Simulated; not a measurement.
# Cs2S (Pnma): the host for defect calculations, part 2 of 2

Aim: the runs on the perfect crystal Cs2S (Pnma) that a defect calculation needs first.

Plane-wave PAW DFT, LDA; single point of the host's primitive cell on a dense mesh (the session's first sound run).

So far: Starting point; Primitive cell on a dense mesh; Self-consistent run; Defect free supercell relaxed from its symmetric sites.

### Step 5. Defect free supercell relaxed from displaced atoms

This step: plane-wave PAW DFT, LDA; relaxation of the defect-free supercell from random displacements, a test of the host's stability.

File pristine.rattled/input.yaml:

```yaml
crystal:
  lattice:
    - [-8.2428210144, 5.1862888707, 10.1080324961]
    - [8.2428210144, -5.1862888707, 10.1080324961]
    - [8.2428210144, 5.1862888707, -10.1080324961]
  atoms:
    - { symbol: Cs, position: [0.037412679, 0.3976865514, 0.1102738724] }
    - { symbol: Cs, position: [0.037412679, 0.8976865514, 0.6102738724] }
    - { symbol: Cs, position: [0.537412679, 0.3976865514, 0.6102738724] }
    - { symbol: Cs, position: [0.537412679, 0.8976865514, 0.1102738724] }
    - { symbol: Cs, position: [0.462587321, 0.1023134486, 0.8897261276] }
    - { symbol: Cs, position: [0.462587321, 0.6023134486, 0.3897261276] }
    - { symbol: Cs, position: [0.962587321, 0.1023134486, 0.3897261276] }
    - { symbol: Cs, position: [0.962587321, 0.6023134486, 0.8897261276] }
    - { symbol: Cs, position: [0.462587321, 0.0728611935, 0.3602738724] }
    - { symbol: Cs, position: [0.462587321, 0.5728611935, 0.8602738724] }
    - { symbol: Cs, position: [0.962587321, 0.0728611935, 0.8602738724] }
    - { symbol: Cs, position: [0.962587321, 0.5728611935, 0.3602738724] }
    - { symbol: Cs, position: [0.037412679, 0.4271388065, 0.6397261276] }
    - { symbol: Cs, position: [0.037412679, 0.9271388065, 0.1397261276] }
    - { symbol: Cs, position: [0.537412679, 0.4271388065, 0.1397261276] }
    - { symbol: Cs, position: [0.537412679, 0.9271388065, 0.6397261276] }
    - { symbol: Cs, position: [0.3388394548, 0.1406471768, 0.551807722] }
    - { symbol: Cs, position: [0.3388394548, 0.6406471768, 0.051807722] }
    - { symbol: Cs, position: [0.8388394548, 0.1406471768, 0.051807722] }
    - { symbol: Cs, position: [0.8388394548, 0.6406471768, 0.551807722] }
    - { symbol: Cs, position: [0.1611605452, 0.3593528232, 0.448192278] }
    - { symbol: Cs, position: [0.1611605452, 0.8593528232, 0.948192278] }
    - { symbol: Cs, position: [0.6611605452, 0.3593528232, 0.948192278] }
    - { symbol: Cs, position: [0.6611605452, 0.8593528232, 0.448192278] }
    - { symbol: Cs, position: [0.1611605452, 0.2129682672, 0.801807722] }
    - { symbol: Cs, position: [0.1611605452, 0.7129682672, 0.301807722] }
    - { symbol: Cs, position: [0.6611605452, 0.2129682672, 0.301807722] }
    - { symbol: Cs, position: [0.6611605452, 0.7129682672, 0.801807722] }
    - { symbol: Cs, position: [0.3388394548, 0.2870317328, 0.198192278] }
    - { symbol: Cs, position: [0.3388394548, 0.7870317328, 0.698192278] }
    - { symbol: Cs, position: [0.8388394548, 0.2870317328, 0.698192278] }
    - { symbol: Cs, position: [0.8388394548, 0.7870317328, 0.198192278] }
    - { symbol: S, position: [0.1811960219, 0.4351406676, 0.0039446457] }
    - { symbol: S, position: [0.1811960219, 0.9351406676, 0.5039446457] }
    - { symbol: S, position: [0.6811960219, 0.4351406676, 0.5039446457] }
    - { symbol: S, position: [0.6811960219, 0.9351406676, 0.0039446457] }
    - { symbol: S, position: [0.3188039781, 0.0648593324, 0.9960553543] }
    - { symbol: S, position: [0.3188039781, 0.5648593324, 0.4960553543] }
    - { symbol: S, position: [0.8188039781, 0.0648593324, 0.4960553543] }
    - { symbol: S, position: [0.8188039781, 0.5648593324, 0.9960553543] }
    - { symbol: S, position: [0.3188039781, 0.3227486238, 0.7539446457] }
    - { symbol: S, position: [0.3188039781, 0.8227486238, 0.2539446457] }
    - { symbol: S, position: [0.8188039781, 0.3227486238, 0.2539446457] }
    - { symbol: S, position: [0.8188039781, 0.8227486238, 0.7539446457] }
    - { symbol: S, position: [0.1811960219, 0.1772513762, 0.2460553543] }
    - { symbol: S, position: [0.1811960219, 0.6772513762, 0.7460553543] }
    - { symbol: S, position: [0.6811960219, 0.1772513762, 0.7460553543] }
    - { symbol: S, position: [0.6811960219, 0.6772513762, 0.2460553543] }
basis:
  ecutwfc: 520
  xc_grid: 2
hamiltonian:
  xc: lda
kpoints:
  mp_grid: { grid: [1, 1, 1] }
scf:
  occupations: { method: fermi_dirac, width: 0.01 }
  max_iter: 80
output:
  forces: true
relax:
  f_tol: 0.01
  max_steps: 120
  random_displacement: { amplitude: 0.08, seed: 57 }
checkpoint:
  write: "../pristine.rattled.run"
  compress: false
  write_wavefunctions: false
  write_every: 100000
```

Launch:

```sh
$ dft run input.yaml --threads 4 --pin off --max-ram 7536MiB --backend cpu --events-out ev --progress --plain --runs-dir out
```

Numbers of over 12 decimals in the logs are rounded to 6 here.

What it wrote:

```text
[...]
Crystal: 48 atoms, lattice volume = 1728.459 Å³
Basis set: ecut = 520 eV, 46561 PW (Γ), exchange–correlation on 216×216×216 points (8 copies of the dense FFT grid, shifted against one another)
Bands: 240, of which v1, the nominal top of the filled ones, is band 192 counted from 1 (191 counted from 0)
Symmetry: 1 space group operations
k-points: 1
[...]
SCF iter   1: F=—  HF=-190122.215685 eV  |F-HF|=—  |Δ(HF+E_count)|=         —  Δρ=4.53e-3  dr2=5.60e-1  ethr=1.77e-3  ⟨swp⟩=10.0  Hψ=1218  notcnv=0  defer=35
[...]
SCF iter   7: F=-190122.065373 eV  HF=-190122.065373 eV  |F-HF|=1.95e-8  |Δ(HF+E_count)|=   7.40e-7  Δρ=1.79e-6  dr2=7.25e-8  ethr=6.51e-10  ⟨swp⟩=4.0  Hψ=756  notcnv=0
SCF 1 converged in 7 iterations: F = -190122.065373 eV  dr2 = 7.25e-8
[...]
relax step   1: F+E_penalty+E_count = -190122.06537320 eV  Δ(F+E_penalty+E_count) = +0.000e0 eV  max|allowed force component| = 3.374e-1 eV/Å  Δτ_max = 0.0000 Å  (7 SCF iters, dr2 threshold 2.50e-6 eV, accepted)
[...]
relax step   2: F+E_penalty+E_count = -190122.37325031 eV  Δ(F+E_penalty+E_count) = -3.079e-1 eV  max|allowed force component| = 9.499e-2 eV/Å  Δτ_max = 0.1016 Å  (5 SCF iters, dr2 threshold 7.12e-6 eV, accepted)
relax step   3: F+E_penalty+E_count = -190122.41456248 eV  Δ(F+E_penalty+E_count) = -4.131e-2 eV  max|allowed force component| = 6.318e-3 eV/Å  Δτ_max = 0.0731 Å  (6 SCF iters, dr2 threshold 5.64e-7 eV, accepted)
iter 1 solved again at ethr=3.32e-11 eV; its pass at ethr=3.10e-3 eV (dr2=1.28e-7 eV) is discarded
[...]
SCF iter   2: F=-190122.414563 eV  HF=-190122.414562 eV  |F-HF|=1.24e-8  |Δ(HF+E_count)|=   1.74e-8  Δρ=1.36e-6  dr2=4.53e-8  ethr=2.60e-11  ⟨swp⟩=2.0  Hψ=636  notcnv=0
SCF 4 converged in 2 iterations: F = -190122.414563 eV  dr2 = 4.53e-8
relax step   4: F+E_penalty+E_count = -190122.41456250 eV  Δ(F+E_penalty+E_count) = -1.982e-8 eV  max|allowed force component| = 6.314e-3 eV/Å  Δτ_max = 0.0000 Å  (2 SCF iters, accepted)
SCF converged after 2 iterations
Free energy (F): -190122.414563 eV
[...]
Internal energy: -190122.414563 eV  (E = F + TS)
E sigma→0 (E₀):  -190122.414563 eV
Fermi energy:    6.854132 eV
[...]
--- Forces (eV/Å), atoms counted from 1 ---
  atom   1  Cs     0.00189620     0.00507265    -0.00428985
  atom   2  Cs     0.00126562    -0.00264212     0.00260011
  atom   3  Cs     0.00427723    -0.00079211    -0.00050156
  atom   4  Cs    -0.00003578    -0.00377171     0.00156770
  atom   5  Cs     0.00072411    -0.00204058    -0.00293742
  atom   6  Cs    -0.00238599    -0.00105100    -0.00336104
  atom   7  Cs    -0.00374454    -0.00006168    -0.00395357
  atom   8  Cs    -0.00048569     0.00406025     0.00006799
  atom   9  Cs    -0.00040124    -0.00116063    -0.00383788
  atom  10  Cs     0.00213115     0.00597629    -0.00333202
  atom  11  Cs    -0.00184170     0.00094702     0.00032428
  atom  12  Cs    -0.00049987    -0.00086935     0.00208181
  atom  13  Cs     0.00175196    -0.00122764    -0.00155379
  atom  14  Cs    -0.00151966     0.00064752     0.00263535
  atom  15  Cs     0.00415166     0.00077659     0.00352193
  atom  16  Cs     0.00438090     0.00057213     0.00447045
  atom  17  Cs     0.00155020    -0.00030264     0.00172174
  atom  18  Cs    -0.00140683     0.00139327     0.00098526
  atom  19  Cs     0.00192069    -0.00276449    -0.00173256
  atom  20  Cs     0.00353558     0.00349940    -0.00069476
  atom  21  Cs    -0.00118448    -0.00064411    -0.00002541
  atom  22  Cs    -0.00014986    -0.00150229    -0.00099037
  atom  23  Cs    -0.00260132    -0.00285432    -0.00196781
  atom  24  Cs    -0.00461182    -0.00145403     0.00129613
  atom  25  Cs     0.00217994    -0.00015459     0.00085118
  atom  26  Cs    -0.00305780    -0.00009663    -0.00179939
  atom  27  Cs    -0.00076855    -0.00117789     0.00121318
  atom  28  Cs     0.00009525     0.00186044     0.00155380
  atom  29  Cs     0.00152402    -0.00105594     0.00118392
  atom  30  Cs    -0.00345242     0.00217707    -0.00448675
  atom  31  Cs     0.00211993     0.00246621    -0.00117484
  atom  32  Cs     0.00199030    -0.00128619     0.00216435
  atom  33  S     -0.00255192    -0.00218296    -0.00156811
  atom  34  S     -0.00402473     0.00091972     0.00284817
  atom  35  S     -0.00009889     0.00186543     0.00035954
  atom  36  S      0.00265527    -0.00008116    -0.00433991
  atom  37  S      0.00631367    -0.00286782     0.00079951
  atom  38  S     -0.00238963    -0.00273630     0.00377409
  atom  39  S     -0.00273666    -0.00058109     0.00302070
  atom  40  S      0.00246534     0.00283937    -0.00031229
  atom  41  S      0.00076771     0.00143742    -0.00005017
  atom  42  S     -0.00068120    -0.00122296     0.00199278
  atom  43  S     -0.00192887     0.00094687     0.00116242
  atom  44  S      0.00171698    -0.00490275     0.00078810
  atom  45  S     -0.00070203     0.00188175    -0.00012480
  atom  46  S     -0.00124979    -0.00022439     0.00006957
  atom  47  S     -0.00224087     0.00067138    -0.00370431
  atom  48  S     -0.00265976     0.00169693     0.00369455
  max |Σ_I F_I| component: 1.00e-5 eV/Å
--- Relaxed structure (4 steps of the walk, 4 accepted, 0 SCFs on fresh bases) ---
  F+E_penalty+E_count = -190122.41456250 eV   max|allowed force component| = 6.314e-3 eV/Å
  atoms:
    - { symbol: Cs, position: [0.038882, 0.400506, 0.110976] }
    - { symbol: Cs, position: [0.038946, 0.899667, 0.611851] }
    - { symbol: Cs, position: [0.538480, 0.399686, 0.610889] }
    - { symbol: Cs, position: [0.539992, 0.899948, 0.112373] }
    - { symbol: Cs, position: [0.463461, 0.101917, 0.890174] }
    - { symbol: Cs, position: [0.462163, 0.601723, 0.389543] }
    - { symbol: Cs, position: [0.962726, 0.102027, 0.390039] }
    - { symbol: Cs, position: [0.961886, 0.601790, 0.888839] }
    - { symbol: Cs, position: [0.463090, 0.073706, 0.361970] }
    - { symbol: Cs, position: [0.461489, 0.573531, 0.860252] }
    - { symbol: Cs, position: [0.962181, 0.073496, 0.861337] }
    - { symbol: Cs, position: [0.962601, 0.573589, 0.361890] }
    - { symbol: Cs, position: [0.039464, 0.428119, 0.639918] }
    - { symbol: Cs, position: [0.038509, 0.928106, 0.139486] }
    - { symbol: Cs, position: [0.538107, 0.427793, 0.138650] }
    - { symbol: Cs, position: [0.539438, 0.927968, 0.640087] }
    - { symbol: Cs, position: [0.339102, 0.141351, 0.552893] }
    - { symbol: Cs, position: [0.338703, 0.642095, 0.053204] }
    - { symbol: Cs, position: [0.839568, 0.142129, 0.053524] }
    - { symbol: Cs, position: [0.838508, 0.641293, 0.552251] }
    - { symbol: Cs, position: [0.162111, 0.359721, 0.447394] }
    - { symbol: Cs, position: [0.162915, 0.860112, 0.948663] }
    - { symbol: Cs, position: [0.662518, 0.360351, 0.948218] }
    - { symbol: Cs, position: [0.662479, 0.859833, 0.448374] }
    - { symbol: Cs, position: [0.162583, 0.214506, 0.802878] }
    - { symbol: Cs, position: [0.162186, 0.715541, 0.303457] }
    - { symbol: Cs, position: [0.662691, 0.215148, 0.303536] }
    - { symbol: Cs, position: [0.661983, 0.714893, 0.802783] }
    - { symbol: Cs, position: [0.338816, 0.286061, 0.197241] }
    - { symbol: Cs, position: [0.339295, 0.787433, 0.698700] }
    - { symbol: Cs, position: [0.839161, 0.286826, 0.697936] }
    - { symbol: Cs, position: [0.838900, 0.786234, 0.197838] }
    - { symbol: S, position: [0.182544, 0.435867, 0.003911] }
    - { symbol: S, position: [0.181852, 0.936242, 0.504452] }
    - { symbol: S, position: [0.681602, 0.435867, 0.503621] }
    - { symbol: S, position: [0.683071, 0.936091, 0.004429] }
    - { symbol: S, position: [0.319942, 0.065255, 0.997002] }
    - { symbol: S, position: [0.318698, 0.566016, 0.497197] }
    - { symbol: S, position: [0.819239, 0.065693, 0.497510] }
    - { symbol: S, position: [0.819045, 0.565688, 0.996431] }
    - { symbol: S, position: [0.318845, 0.322612, 0.753411] }
    - { symbol: S, position: [0.319474, 0.823142, 0.254970] }
    - { symbol: S, position: [0.819044, 0.322972, 0.254190] }
    - { symbol: S, position: [0.819568, 0.822470, 0.754364] }
    - { symbol: S, position: [0.182432, 0.178719, 0.246838] }
    - { symbol: S, position: [0.182052, 0.678965, 0.746942] }
    - { symbol: S, position: [0.682609, 0.179128, 0.747320] }
    - { symbol: S, position: [0.681441, 0.678668, 0.246299] }
```

Wall time 17 s (4 threads of Intel Xeon 6975P-C (Granite Rapids), shared host); peak memory 2.1 GiB.

The steps of the relaxation:

```
step  energy less that of the first step (eV)  largest force component (eV/Å)
   1                                   0.0000                          0.3374
   2                                  -0.3079                          0.0950
   3                                  -0.3492                          0.0063
   4                                  -0.3492                          0.0063
```

The atoms that moved most (Å, from the sites as typed, ahead of the random displacement, the mean shift of all atoms taken out):

```
atom      dx      dy      dz  length
 Cs1   0.011  -0.006   0.026   0.029
Cs29  -0.021  -0.002  -0.011   0.024
Cs12   0.014   0.003  -0.019   0.024
Cs26   0.021  -0.002   0.009   0.023
Cs13  -0.013   0.004   0.018   0.023
Cs18   0.019  -0.003  -0.011   0.022
 Cs4   0.009   0.010   0.017   0.022
Cs11   0.012  -0.002  -0.019   0.022
```

The relaxation ends 7.3 meV an atom lower than the displaced start, with a largest force component of 0.0063 eV/Å.

### Step 6. What came out

| Quantity | Value |
| --- | --- |
| supercell relaxed in its symmetry less the displaced and relaxed one | 0.000 eV |
| energy an atom at the zone centre alone less that on the dense mesh | 0.003 eV |

What this shows: Step 5: The energy fell by 0.349 eV from the randomly displaced start; against the sites as typed, Cs1 ends farthest off, by 0.03 Å, once the mean shift is taken out. The displaced cell ends within 0.01 eV of the symmetric one relaxed in its symmetry, so no lower structure shows in this supercell. All at zero temperature.

[Logs are printed without paths, hosts, clocks, repeated set-up lines and the standing remarks that a program may print on its own settings, such as how far it seeks lower states.]

[Hosts, paths, dates, database ids (printed as entryN), source tags and the programs' standing remarks are cut or masked in the printed files.]

[Runs of the host that timed out are not shown.]

[For some hosts the program warned that the k-mesh of the response run may be too coarse for force constants and the static dielectric constant; such warnings are not always shown.]

[The program warned that the k-mesh of a response run behind this text may be too coarse: force constants, and the static dielectric constant and all else formed from them, are not shown converged.]
